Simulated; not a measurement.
# LaTaN2O (C2/m): the dielectric response by several routes, part 2 of 2

Wanted: ε∞ of LaTaN2O (C2/m) from perturbation theory, a sum over states and the RPA step of G0W0, with cost.

Linear response on LDA, plane waves, PAW. Known limits of the many-body steps: not at the basis limit; f levels unsure; no spin-orbit coupling; coarse k mesh.

So far. Step 2 (Response to a homogeneous field): One over ε∞ averages 0.09, well under the quarter of exact exchange in PBE0, which by this rule of thumb may open the gap too far. Step 3 (Independent-particle spectrum): The sum gives ε∞ = 8.87, 14.98 and 14.28 without local fields.

### 3. Independent-particle spectrum (continued)

Level of this step: independent-particle optics on LDA, plane waves, PAW.

Independent particles, no local fields, Gaussian width 0.2 eV. Loss function against photon energy; read off at these points:

```csv
photon energy (eV),xx,yy,zz
0.00,0,0,0
0.50,3.5e-6,5.2e-4,1.8e-5
1.00,0.00133,0.0219,0.00863
1.50,0.0146,0.0298,0.0242
2.00,0.0210,0.0418,0.0344
2.50,0.0252,0.0475,0.0467
3.00,0.0300,0.0572,0.0551
3.50,0.0377,0.0643,0.0708
4.00,0.0536,0.0892,0.109
4.50,0.0836,0.0979,0.131
5.00,0.0926,0.134,0.130
5.50,0.112,0.179,0.161
6.00,0.0980,0.165,0.121
6.50,0.0930,0.145,0.0927
7.00,0.0962,0.138,0.0997
7.50,0.122,0.145,0.107
8.00,0.132,0.180,0.106
8.50,0.172,0.139,0.140
9.00,0.222,0.155,0.167
9.50,0.242,0.178,0.194
10.00,0.239,0.235,0.192
10.50,0.381,0.281,0.191
11.00,0.304,0.310,0.270
11.50,0.35,0.388,0.341
12.00,0.489,0.601,0.357
12.50,0.637,0.844,0.505
12.80,0.611,0.935,0.701
13.00,0.587,0.820,0.898
13.30,0.560,0.619,1.13
13.50,0.545,0.527,1.03
14.00,0.534,0.501,0.600
14.50,0.499,0.505,0.565
15.00,0.497,0.525,0.574
15.50,0.423,0.476,0.556
16.00,0.400,0.518,0.608
16.50,0.421,0.419,0.594
17.00,0.400,0.351,0.533
17.50,0.418,0.340,0.455
18.00,0.387,0.363,0.512
18.50,0.391,0.394,0.513
19.00,0.415,0.428,0.540
19.50,0.511,0.392,0.583
19.80,0.519,0.383,0.526
20.00,0.500,0.376,0.459
20.50,0.427,0.350,0.366
21.00,0.403,0.329,0.357
21.50,0.434,0.356,0.318
22.00,0.434,0.428,0.298
22.50,0.403,0.401,0.335
23.00,0.411,0.411,0.455
23.50,0.544,0.553,0.623
24.00,1.01,0.965,0.879
24.50,1.39,1.59,1.28
25.00,1.62,1.59,1.41
```

### 4. RPA screening from the G0W0 run

Now the one-shot GW correction: screening in the RPA, then the self-energy of the levels asked for.

This step: G0W0 on LDA, plane waves, PAW.

input.yaml reads:

```yaml
crystal:
  lattice:
    - [3.983451, -4.035399, 0.0]
    - [3.983451, 4.035399, 0.0]
    - [-3.95767, 0.0, 4.150066]
  atoms:
    - { symbol: La, position: [0.249566, 0.249566, 0.506906] }
    - { symbol: La, position: [0.750434, 0.750434, 0.493094] }
    - { symbol: Ta, position: [0.0, 0.5, 0.0] }
    - { symbol: Ta, position: [0.5, 0.0, 0.0] }
    - { symbol: "N", position: [0.2312, 0.7688, 0.5] }
    - { symbol: "N", position: [0.325549, 0.325549, 0.031479] }
    - { symbol: "N", position: [0.7688, 0.2312, 0.5] }
    - { symbol: "N", position: [0.674451, 0.674451, 0.968521] }
    - { symbol: O, position: [0.810894, 0.189106, 0.0] }
    - { symbol: O, position: [0.189106, 0.810894, 0.0] }
kpoints:
  mp_grid: { grid: [4, 4, 4] }
hamiltonian:
  xc: lda
scf:
  occupations: { method: fixed }
gw:
  n_empty_bands: 731
  ecut_chi: 180.0
  qp_bands: [v3, c3]
  qp_kpoints: band_edges
  screening: { model: contour_deformation }
```

Started as:

```sh
dft run input.yaml --threads 3 --pin off --max-ram 92160MiB --backend cuda --events-out ev --progress --plain --runs-dir out --devices 1 --max-vram 13GiB
```

Numbers of over 12 decimals in the logs are rounded to 6 here.

Output:

```text
GPUs: using 1 of 1 available (devices: 1).
[...]
GPU FFT provider: cuFFT
GPU libraries: cuBLAS 13.8.2, cuFFT 12.4.0, cuSOLVER 12.3.4
Crystal: 10 atoms, lattice volume = 133.423 Å³
Basis set: ecut = 420 eV, 2631 PW (Γ)
Bands: 50, of which v1, the nominal top of the filled ones, is band 40 counted from 1 (39 counted from 0)
Symmetry: 4 space group operations
[...]
k-points: 24 of 64
[...]
13    42     15.0495   -13.8255    -4.9573   -19.5231  0.7409    15.8553    15.7898  root ?
[...]
23    40     13.2406   -19.9923     2.2014   -17.7550  0.7184    13.2046    13.2046  root
    23    41     14.0035   -13.4265    -4.6696   -18.9062  0.7635    14.8349    14.8136  root
    23    42     15.7359   -13.8012    -5.5790   -20.3651  0.7281    16.7508    16.7208  root
    23    43     15.8306   -14.5410    -5.4494   -20.8730  0.7292    16.7425    16.7133  root
[key lines of the parts left out:]
SCF converged after 8 iterations
Free energy (F): -34138.980215 eV
Fermi energy:    13.285472 eV
```

It took 2.3 min on 1 × NVIDIA H100 80GB HBM3 (shared by 6 runs) with 3 threads of AMD EPYC 7R13 (Zen 3), shared host; peak memory 4.2 GiB.

Numbers from this step:

* bands summed: 771
* RPA ε∞ on this mesh (eigenvalues): 8.709, 16.66, 21.39
* plane waves in the screening matrix: 733
* G0W0 gap on the mesh: 1.397 eV
* k of the valence top: -0.5, -0.5, -0.5
* k of the conduction bottom: 0, 0, 0
* starting gap on the mesh: 0.5775 eV
* least direct G0W0 gap on the computed points: 1.406 eV

The gap on the mesh goes from 0.58 eV to 1.40 eV, a correction of +0.82 eV, though a band edge has moved to another state.

Mean over the mesh in bins of 0.25 1/Å. Static inverse dielectric function, diagonal against length of q+G:

```csv
length of q+G (Å⁻¹),"static inverse dielectric function, diagonal"
0.34,0.118
0.49,0.148
0.77,0.208
0.99,0.269
1.22,0.333
1.50,0.411
1.75,0.478
2.00,0.543
2.26,0.602
2.51,0.654
2.76,0.700
3.01,0.739
3.26,0.772
3.51,0.800
3.75,0.825
4.00,0.846
4.25,0.866
4.50,0.883
4.75,0.900
5.00,0.914
5.25,0.927
5.50,0.939
5.75,0.949
6.00,0.957
6.25,0.965
6.50,0.971
6.75,0.976
```

### 5. The values together

Times are wall times on 1 × NVIDIA H100 80GB HBM3 (shared by 6 runs) with 3 threads of AMD EPYC 7R13 (Zen 3), shared host, good to a factor of about two.

```csv
method,mesh,"ε∞, low",middle,high,mean,time
perturbation theory (local fields and xc kernel),4×4×6 (response on 640 points),8.53,13.80,14.42,12.25,1.8 min
sum over states (no local fields),6×6×6,8.87,14.28,14.98,12.71,4.5 min
"RPA with local fields, on the GW mesh",4×4×4,8.71,16.66,21.39,15.59,2.3 min
```

### 6. What came out

| Item | Value |
| --- | --- |
| perturbation theory (local fields and xc kernel) | 8.53, 13.80, 14.42 |
| sum over states (no local fields) | 8.87, 14.28, 14.98 |
| RPA with local fields, on the GW mesh | 8.71, 16.66, 21.39 |

What this shows: Mean Born effective charge: La1 4.20, Ta3 9.66, N5 -5.05, N6 -5.18, O9 -3.62 e. The most distinct maxima of the ε₂ (xx) lie at 4.2 and 7.1 eV, the highest at 7.1 eV. The loss function (xx) has a distinct peak at 12.5 eV. The sum without local fields gives 12.71 in the mean against 12.25 by perturbation theory; local fields lower ε∞ and the xc kernel gives part of it back, though the sum also carries the error of its own mesh. The RPA values on the 4×4×4 mesh average 1.27 times those of perturbation theory (means 15.59 and 12.25, which can hide unlike anisotropies). Without the xc kernel RPA should lie a little lower; it lies higher here. Perturbation theory sums its response on a denser mesh of its own, so the coarser sum of the GW run is the likely cause. LDA usually puts the gap too low, which tends to raise ε∞. Ions are clamped, so the lattice part of the static constant is not in these numbers.

[Paths, hosts, dates, memory and timing lines, banners, echoed tables and standing remarks are left out of the program output.]

[Logs are printed without paths, hosts, clocks, repeated set-up lines and the standing remarks that a program may print on its own settings, such as how far it seeks lower states.]

[Runs of the session that timed out or met a known fault of the program may be left out.]

[Cells called generated may have been cut or substituted from an entry of the Crystallography Open Database or the Materials Project.]

[Hosts, paths, dates, database ids (printed as entryN), source tags and the programs' standing remarks are cut or masked in the printed files.]
